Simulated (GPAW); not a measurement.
# Calculated records

```xyz
2
Lattice="3.980 0.000 0.000 0.000 3.980 0.000 0.000 0.000 3.980" Properties=species:S:1:pos:R:3 pbc="T T T" subject="Dielectric function and optical constants of TlBr" method="DFT, PBE, plane-wave PAW (GPAW data sets), scalar-relativistic, RPA, optical limit" program="GPAW 26.7.0" settings="response mesh 9×9×9, line width 0.15 eV, local field cutoff 50 eV, cutoff 500 eV, RPA kernel" cost="1 run, 9.1 s in all on 1 thread of Arm Neoverse V1, shared host (the runs of this entry)" notes="Excitons and phonon-assisted transitions are missing; PBE gaps are as a rule too small, which pulls the onset down and ε∞ up, while the missing spin-orbit coupling works the other way with such heavy atoms. Distinct maxima of Im ε, read by a parabola through the highest points, lie at 4.84 eV (11), 6.59 eV (4.1) and 9.58 eV (2.4)." electronic_dielectric_constant_eps_infinity_mean_over_x_y_and_z_by_symmetry_where_fewer_were_run_rpa="5.63" main_peak_of_im_epsilon_first_axis="4.84 eV"
Tl    0.000    0.000    0.000
Br    1.990    1.990    1.990
```

```xyz
5
Lattice="3.988 0.000 0.000 0.000 3.988 0.000 0.000 0.000 3.988" Properties=species:S:1:pos:R:3 pbc="T T T" subject="Dielectric function and optical constants of KTaO3" method="DFT, LDA, plane-wave PAW (GPAW data sets), scalar-relativistic, RPA, optical limit (and 1 further level or step)" program="GPAW 26.7.0" settings_of_one_run="response mesh 8×8×8, line width 0.15 eV, local field cutoff 50 eV, cutoff 500 eV, RPA kernel" cost="2 runs, 2.9 min in all on 1 thread of Arm Neoverse V1, shared host (the runs of this entry)" notes="In this version of GPAW the matrix elements of the optical limit are incomplete, which can lower ε − 1 by up to a tenth where first-row anions or d states rule, and shift it by more in d metals. Excitons and phonon-assisted transitions are missing; LDA gaps are as a rule too small, which pulls the onset down and ε∞ up. Distinct maxima of Im ε, read by a parabola through the highest points, lie at 3.85 eV (5.9), 5.02 eV (6.6), 5.91 eV (6.0) and 10.39 eV (4.7). Spin-orbit coupling is left out although heavy atoms are present." electronic_dielectric_constant_eps_infinity_mean_over_x_y_and_z_by_symmetry_where_fewer_were_run_rpa="4.98" main_peak_of_im_epsilon_first_axis="5.02 eV"
Ta    0.000    0.000    0.000
K     1.994    1.994    1.994
O     0.000    0.000    1.994
O     0.000    1.994    0.000
O     1.994    0.000    0.000
```

[Machine, clock and banner lines and Python warnings are left out of the logs.]

[Logs are printed without paths, hosts, clocks, repeated set-up lines and the standing remarks that a program may print on its own settings, such as how far it seeks lower states.]

[Hosts, paths, dates, database ids (printed as entryN), source tags and the programs' standing remarks are cut or masked in the printed files.]
